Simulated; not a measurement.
# VSe2: parallel and opposed starts

Aim: find out whether VSe2 carries moments, and which collinear order costs least.

Program: an electronic-structure code. Level of theory: LDA with U = 3.2 eV on V d; plane-wave spin-polarised DFT, collinear, default PAW files, self-consistent single point. Results are calculated unless marked as measured.

Most raw output is cut from this account.

The database entry behind the starting cell differs from later determinations by our own check (c about 0.5 % long), so it need not match the best structure at ambient conditions.

In doubt: warnings of the run leave room for a lower electronic state (step 4), so energies may not be the lowest and differences between runs may mislead.

## 1. Set-up

It takes space group P-3m1 (No. 164, trigonal). The conventional cell has a = 3.355 Å, b = 3.355 Å, c = 6.134 Å, α = 90.00°, β = 90.00°, γ = 120.00°. V has 6 Se at 2.47 Å nearest. Se has 3 V at 2.47 Å nearest. Farther neighbours and most contacts between anions are not listed.

Structure file:

```cif
data_structure
_symmetry_space_group_name_H-M 'P 1'
_symmetry_Int_Tables_number 1
_cell_length_a 3.3550
_cell_length_b 3.3550
_cell_length_c 6.1340
_cell_angle_alpha 90.000
_cell_angle_beta 90.000
_cell_angle_gamma 120.000
_cell_volume 59.79
loop_
_atom_site_label
_atom_site_type_symbol
_atom_site_fract_x
_atom_site_fract_y
_atom_site_fract_z
_atom_site_occupancy
V1 V 0.00000 0.00000 0.00000 1
Se2 Se 0.33333 0.66667 0.25000 1
Se3 Se 0.66667 0.33333 0.75000 1
```

## 2. Order 1, typed as ferro +

The first start has every moment pointing the same way.

Input file input.yaml:

```yaml
crystal:
  lattice:
    - [3.355, 0.0, 0.0]
    - [-1.6775, 2.9055152297, 0.0]
    - [0.0, 0.0, 6.134]
  atoms:
    - { symbol: V, position: [0.0, 0.0, 0.0], spin: 2.0 }
    - { symbol: Se, position: [0.3333333333, 0.6666666667, 0.25] }
    - { symbol: Se, position: [0.6666666667, 0.3333333333, 0.75] }
magnetization:
  spin_polarized: true
kpoints:
  mp_grid: { grid: [8, 8, 4] }
hamiltonian:
  xc: lda
  hubbard: { sites: [{ species: V, l: d, u_eff: 3.2 }] }
scf:
  occupations: { method: fermi_dirac, width: 0.05 }
checkpoint:
  write: ground.run
  compress: false
  write_wavefunctions: false
  write_every: 100000
output:
  write_density: true
  write_potential: true
  elf: true
  volumetric_format: npy
```

On the command line:

```
dft run input.yaml --threads 2 --pin off --max-ram 5120MiB --backend cpu --events-out ev --progress --plain --runs-dir out
```

Wall time 2 min (2 threads of Arm Neoverse V1, shared host); peak memory 1.4 GiB.

Site moment by atom:

```csv
atom,site moment (μB)
V1,1.47
Se2,-0.15
Se3,-0.15
```

The run ends ferromagnetic, with moments up to 1.47 μB.

Spin density in the ac plane at fractional y = 0.000, with atoms of V within 0.2 Å of it.

Ten even steps from '0' (0.0 e/Å³) to '9' (2.0 e/Å³), each cell a mean:
```
75310000000000246
22110000000000122
00000000000000000
00000000000000000
00000000000000000
00000000000000000
00000000000000000
00000000000000000
00000000000000000
00000000000000000
00000000000000000
00000000000000000
00000000000000000
00000000000000000
00000000000000000
00000000000000000
00000000000000000
00000000000000000
00000000000000000
00000000000000000
00000000000000000
12110000000000111
65320000000000135
98520000000000248
```
Columns run along a (3.4 Å), rows up along c (6.1 Å). Atoms in or near the plane, at fractional coordinates: V at (0.00, 0.00).

Valence density in the ac plane at fractional y = 0.000, with atoms of V within 0.2 Å of it. It is the smooth field of the valence electrons, not physical close to the nuclei.

Ten steps, logarithmic in the rise over the least value, from '_' (0 e/Å³) to '@' (16 e/Å³), each cell a mean:
```
@@@@%%**--::............::--**%%@@
####**==--::............::--==**##
++====--::::::::::::::::::::--====
::::::::::::::::::::::::::::::::::
........::::::::----::::::::......
..........::::::----::::::........
____......::::::::::::::::......__
________....::::::::::::....______
__________................________
____________............__________
__________________________________
__________________________________
__________________________________
______________........____________
__________................________
________......::::::::......______
______......::::::::::::......____
..........::::::----::::::........
........::::::::----::::::::......
......::::::::::::::::::::::::....
====--::::::::::::::::::::::::--==
####**==--::............::--==**##
@@%%##**--::............::--**##%%
@@@@%%**==::............::==**%%@@
```
Columns run along a (3.4 Å), rows up along c (6.1 Å). Atoms in or near the plane, at fractional coordinates: V at (0.00, 0.00).

ELF in the ac plane at fractional y = 0.000, with atoms of V within 0.2 Å of it. It is the smooth field of the valence electrons, not physical close to the nuclei.

Values, 24 rows by 14 columns, each cell a mean:
```
0.73 0.75 0.66 0.36 0.12 0.16 0.27 0.31 0.25 0.14 0.16 0.43 0.69 0.75
0.68 0.66 0.52 0.27 0.18 0.31 0.44 0.47 0.41 0.27 0.18 0.32 0.56 0.66
0.34 0.32 0.25 0.20 0.32 0.51 0.59 0.61 0.58 0.46 0.28 0.21 0.27 0.33
0.07 0.09 0.16 0.32 0.53 0.65 0.67 0.68 0.67 0.62 0.47 0.28 0.15 0.09
0.09 0.13 0.26 0.46 0.63 0.69 0.70 0.70 0.70 0.68 0.59 0.42 0.23 0.12
0.13 0.18 0.31 0.50 0.64 0.70 0.72 0.72 0.72 0.69 0.61 0.46 0.28 0.16
0.12 0.16 0.28 0.46 0.62 0.70 0.73 0.73 0.72 0.69 0.59 0.43 0.25 0.15
0.08 0.11 0.20 0.37 0.56 0.68 0.72 0.73 0.71 0.66 0.53 0.34 0.18 0.10
0.05 0.07 0.13 0.27 0.46 0.60 0.67 0.68 0.66 0.58 0.42 0.24 0.12 0.06
0.03 0.04 0.07 0.15 0.28 0.42 0.49 0.51 0.48 0.39 0.25 0.14 0.06 0.03
0.01 0.02 0.03 0.06 0.10 0.15 0.18 0.19 0.18 0.14 0.09 0.05 0.03 0.02
0.01 0.01 0.02 0.03 0.05 0.06 0.08 0.08 0.07 0.06 0.04 0.03 0.02 0.01
0.01 0.02 0.03 0.05 0.08 0.11 0.14 0.15 0.14 0.11 0.07 0.04 0.02 0.01
0.02 0.03 0.06 0.12 0.22 0.33 0.40 0.42 0.40 0.31 0.20 0.11 0.05 0.03
0.04 0.06 0.12 0.25 0.43 0.58 0.65 0.67 0.64 0.56 0.40 0.22 0.11 0.06
0.08 0.10 0.19 0.35 0.54 0.67 0.71 0.72 0.71 0.65 0.51 0.33 0.17 0.09
0.11 0.15 0.26 0.44 0.61 0.69 0.73 0.73 0.72 0.68 0.58 0.41 0.24 0.14
0.13 0.18 0.31 0.49 0.64 0.70 0.72 0.72 0.72 0.69 0.62 0.47 0.29 0.17
0.10 0.14 0.27 0.47 0.62 0.69 0.70 0.71 0.71 0.69 0.61 0.45 0.25 0.13
0.06 0.09 0.18 0.35 0.55 0.66 0.68 0.68 0.68 0.65 0.53 0.33 0.16 0.08
0.24 0.22 0.20 0.22 0.36 0.54 0.62 0.63 0.62 0.53 0.34 0.21 0.20 0.23
0.64 0.61 0.48 0.26 0.19 0.34 0.46 0.50 0.46 0.31 0.19 0.28 0.50 0.63
0.74 0.74 0.65 0.36 0.13 0.18 0.29 0.34 0.28 0.16 0.15 0.40 0.68 0.75
0.69 0.73 0.68 0.39 0.11 0.12 0.21 0.25 0.20 0.10 0.15 0.45 0.70 0.73
```
Columns run along a (3.4 Å), rows up along c (6.1 Å). Atoms in or near the plane, at fractional coordinates: V at (0.00, 0.00).

## 3. Run 2 (antiferro q=(0,1/2,1/2) +−)

Wavevectors q are in fractions of the reciprocal vectors of the first cell as typed.

Now an order with opposed moments, at the same cutoff and smearing.

To compare like with like, the orbital state of the lowest run so far is carried over.

The cell is doubled to 6 atoms to hold this order.

Input file input.yaml:

```yaml
crystal:
  lattice:
    - [3.355, 0.0, 0.0]
    - [-3.355, 5.8110304594, 0.0]
    - [-1.6775, 2.9055152297, 6.134]
  atoms:
    - { symbol: V, position: [0.0, 0.0, 0.0], spin: 2.0 }
    - { symbol: V, position: [0.0, 0.5, 0.0], spin: -2.0 }
    - { symbol: Se, position: [0.3333333333, 0.2083333333, 0.25] }
    - { symbol: Se, position: [0.3333333333, 0.7083333333, 0.25] }
    - { symbol: Se, position: [0.6666666667, 0.7916666666, 0.75] }
    - { symbol: Se, position: [0.6666666667, 0.2916666666, 0.75] }
magnetization:
  spin_polarized: true
kpoints:
  mp_grid: { grid: [8, 4, 8] }
hamiltonian:
  xc: lda
  hubbard:
    occupation_matrices:
      a0_more:
        matrix:
          - [0.2866, -0.0092, -0.0053, 0.0189, 0.0328]
          - [-0.0092, 0.6241, 0.0111, -0.0339, -0.1775]
          - [-0.0053, 0.0111, 0.6113, -0.1384, -0.0339]
          - [0.0189, -0.0339, -0.1384, 0.5692, 0.1101]
          - [0.0328, -0.1775, -0.0339, 0.1101, 0.6963]
      a0_less:
        matrix:
          - [0.1148, 0.0017, 0.001, -0.0007, -0.0012]
          - [0.0017, 0.2785, 0.0024, 0.0032, 0.1096]
          - [0.001, 0.0024, 0.2758, 0.1059, 0.0032]
          - [-0.0007, 0.0032, 0.1059, 0.1711, -0.0023]
          - [-0.0012, 0.1096, 0.0032, -0.0023, 0.1684]
    sites:
      - { site: 0, l: d, u_eff: 3.2, starting_ns: [{ spin: up, occupation_matrix: a0_more }, { spin: down, occupation_matrix: a0_less }] }
      - { site: 1, l: d, u_eff: 3.2, starting_ns: [{ spin: up, occupation_matrix: a0_less }, { spin: down, occupation_matrix: a0_more }] }
scf:
  occupations: { method: fermi_dirac, width: 0.05 }
  lower_state_search: "off"
checkpoint:
  write: ground.run
  compress: false
  write_wavefunctions: false
  write_every: 100000
```

Wall time 1.9 min (2 threads); peak memory 1.5 GiB; 3.8 min of CPU time.

Site moment by atom:

```csv
atom,site moment (μB)
V1,1.44
V2,-1.44
Se3,0.04
Se4,-0.04
Se5,0.04
Se6,-0.04
```

The run ends antiferromagnetic, with moments up to 1.44 μB, 6.39 meV an atom below the first run in free energy.

## 4. Start 3: antiferro q=(0,0,1/2) +−

The density is converged from the given moments; the state reached depends on that start.

The shells start from the occupation matrices of the lowest run so far, in the hope that the orders share one orbital state.

The cell is doubled to 6 atoms to hold this order.

This run holds the same structure in another cell (b 6.710 → 3.355 Å, c 6.992 → 12.268 Å, α 61.3 → 90.0°, β 103.9 → 90.0°).

Input file input.yaml:

```yaml
crystal:
  lattice:
    - [3.355, 0.0, 0.0]
    - [-1.6775, 2.9055152297, 0.0]
    - [0.0, 0.0, 12.268]
  atoms:
    - { symbol: V, position: [0.0, 0.0, 0.0], spin: 2.0 }
    - { symbol: V, position: [0.0, 0.0, 0.5], spin: -2.0 }
    - { symbol: Se, position: [0.3333333333, 0.6666666667, 0.125] }
    - { symbol: Se, position: [0.3333333333, 0.6666666667, 0.625] }
    - { symbol: Se, position: [0.6666666667, 0.3333333333, 0.375] }
    - { symbol: Se, position: [0.6666666667, 0.3333333333, 0.875] }
magnetization:
  spin_polarized: true
kpoints:
  mp_grid: { grid: [8, 8, 2] }
hamiltonian:
  xc: lda
  hubbard:
    occupation_matrices:
      a0_more:
        matrix:
          - [0.2778, -0.0002, -0.0811, 0.1514, 0.0003]
          - [-0.0002, 0.6113, 0.0, 0.0, -0.1747]
          - [-0.0811, 0.0, 0.6013, -0.1789, 0.0]
          - [0.1514, 0.0, -0.1789, 0.6399, 0.0]
          - [0.0003, -0.1747, 0.0, 0.0, 0.6434]
      a0_less:
        matrix:
          - [0.132, 0.0, -0.0138, -0.0123, 0.0]
          - [0.0, 0.3105, 0.0, 0.0, 0.1083]
          - [-0.0138, 0.0, 0.274, 0.1049, 0.0]
          - [-0.0123, 0.0, 0.1049, 0.167, 0.0]
          - [0.0, 0.1083, 0.0, 0.0, 0.155]
    sites:
      - { site: 0, l: d, u_eff: 3.2, starting_ns: [{ spin: up, occupation_matrix: a0_more }, { spin: down, occupation_matrix: a0_less }] }
      - { site: 1, l: d, u_eff: 3.2, starting_ns: [{ spin: up, occupation_matrix: a0_less }, { spin: down, occupation_matrix: a0_more }] }
scf:
  occupations: { method: fermi_dirac, width: 0.05 }
  lower_state_search: "off"
checkpoint:
  write: ground.run
  compress: false
  write_wavefunctions: false
  write_every: 100000
```

The job ended after 28 s (2 threads; peak memory 0.93 GiB; 56 s of CPU time).

Site moment by atom:

```csv
atom,site moment (μB)
V1,1.52
V2,-1.52
Se3,-0.15
Se4,0.15
Se5,0.15
Se6,-0.15
```

The run ends antiferromagnetic, with moments up to 1.52 μB, 3.26 meV an atom above the first run in free energy.

## 5. Start 4: antiferro q=(0,1/2,0) +−

A self-consistent run from these starting moments shows which magnetic state they lead to.

The shells start from the occupation matrices of the lowest run so far, in the hope that the orders share one orbital state.

The cell is doubled to 6 atoms to hold this order.

This run holds the same structure in another cell (b 3.355 → 6.710 Å, c 12.268 → 6.134 Å).

input.yaml, the sections that differ from step 4:

```yaml
crystal:
  lattice:
    - [3.355, 0.0, 0.0]
    - [-3.355, 5.8110304594, 0.0]
    - [0.0, 0.0, 6.134]
  atoms:
    - { symbol: V, position: [0.0, 0.0, 0.0], spin: 2.0 }
    - { symbol: V, position: [0.0, 0.5, 0.0], spin: -2.0 }
    - { symbol: Se, position: [0.3333333333, 0.3333333334, 0.25] }
    - { symbol: Se, position: [0.3333333333, 0.8333333333, 0.25] }
    - { symbol: Se, position: [0.6666666667, 0.1666666666, 0.75] }
    - { symbol: Se, position: [0.6666666667, 0.6666666666, 0.75] }
kpoints:
  mp_grid: { grid: [8, 4, 4] }
# magnetization, hamiltonian, scf, checkpoint: as in step 4
```

Wall time 57 s (2 threads); peak memory 0.99 GiB; 1.9 min of CPU time.

The run ends antiferromagnetic, with moments up to 1.46 μB, 7.00 meV an atom below the first run in free energy.

## 6. Run 5 (antiferro q=(0,1/2,1/2) +−)

The same order again, its shells started from the orbital state of the lowest run.

Input file input.yaml:

```yaml
crystal:
  lattice:
    - [3.355, 0.0, 0.0]
    - [-3.355, 5.8110304594, 0.0]
    - [-1.6775, 2.9055152297, 6.134]
  atoms:
    - { symbol: V, position: [0.0, 0.0, 0.0], spin: 2.0 }
    - { symbol: V, position: [0.0, 0.5, 0.0], spin: -2.0 }
    - { symbol: Se, position: [0.3333333333, 0.2083333333, 0.25] }
    - { symbol: Se, position: [0.3333333333, 0.7083333333, 0.25] }
    - { symbol: Se, position: [0.6666666667, 0.7916666666, 0.75] }
    - { symbol: Se, position: [0.6666666667, 0.2916666666, 0.75] }
magnetization:
  spin_polarized: true
kpoints:
  mp_grid: { grid: [8, 4, 8] }
hamiltonian:
  xc: lda
  hubbard:
    occupation_matrices:
      a0_more:
        matrix:
          - [0.2808, -0.0001, -0.0862, 0.1534, 0.0001]
          - [-0.0001, 0.6115, 0.0, 0.0, -0.1783]
          - [-0.0862, 0.0, 0.6022, -0.1791, 0.0]
          - [0.1534, 0.0, -0.1791, 0.63, 0.0]
          - [0.0001, -0.1783, 0.0, 0.0, 0.6598]
      a0_less:
        matrix:
          - [0.1302, 0.0, -0.0128, -0.0115, 0.0]
          - [0.0, 0.3083, 0.0, 0.0, 0.1072]
          - [-0.0128, 0.0, 0.2721, 0.1039, 0.0]
          - [-0.0115, 0.0, 0.1039, 0.1658, 0.0]
          - [0.0, 0.1072, 0.0, 0.0, 0.1534]
    sites:
      - { site: 0, l: d, u_eff: 3.2, starting_ns: [{ spin: up, occupation_matrix: a0_more }, { spin: down, occupation_matrix: a0_less }] }
      - { site: 1, l: d, u_eff: 3.2, starting_ns: [{ spin: up, occupation_matrix: a0_less }, { spin: down, occupation_matrix: a0_more }] }
scf:
  occupations: { method: fermi_dirac, width: 0.05 }
  lower_state_search: "off"
checkpoint:
  write: ground.run
  compress: false
  write_wavefunctions: false
  write_every: 100000
```

It took 92 s on 2 threads; peak memory 1.5 GiB.

The run ends antiferromagnetic, with moments up to 1.44 μB, 6.39 meV an atom below the first run in free energy.

It ends on the same state as the earlier run of this order.

(Part 1 of 2 ends here.)

[Logs and program files are shortened in this print: banners, set-up blocks, solver, clock and traceback lines can be left out without a mark of their own.]

[Logs are printed without paths, hosts, clocks, repeated set-up lines and the standing remarks that a program may print on its own settings, such as how far it seeks lower states.]

[Hosts, paths, dates, database ids (printed as entryN), source tags and the programs' standing remarks are cut or masked in the printed files.]

[Where a cell is said to come from a database of computed structures, the database is the Materials Project.]
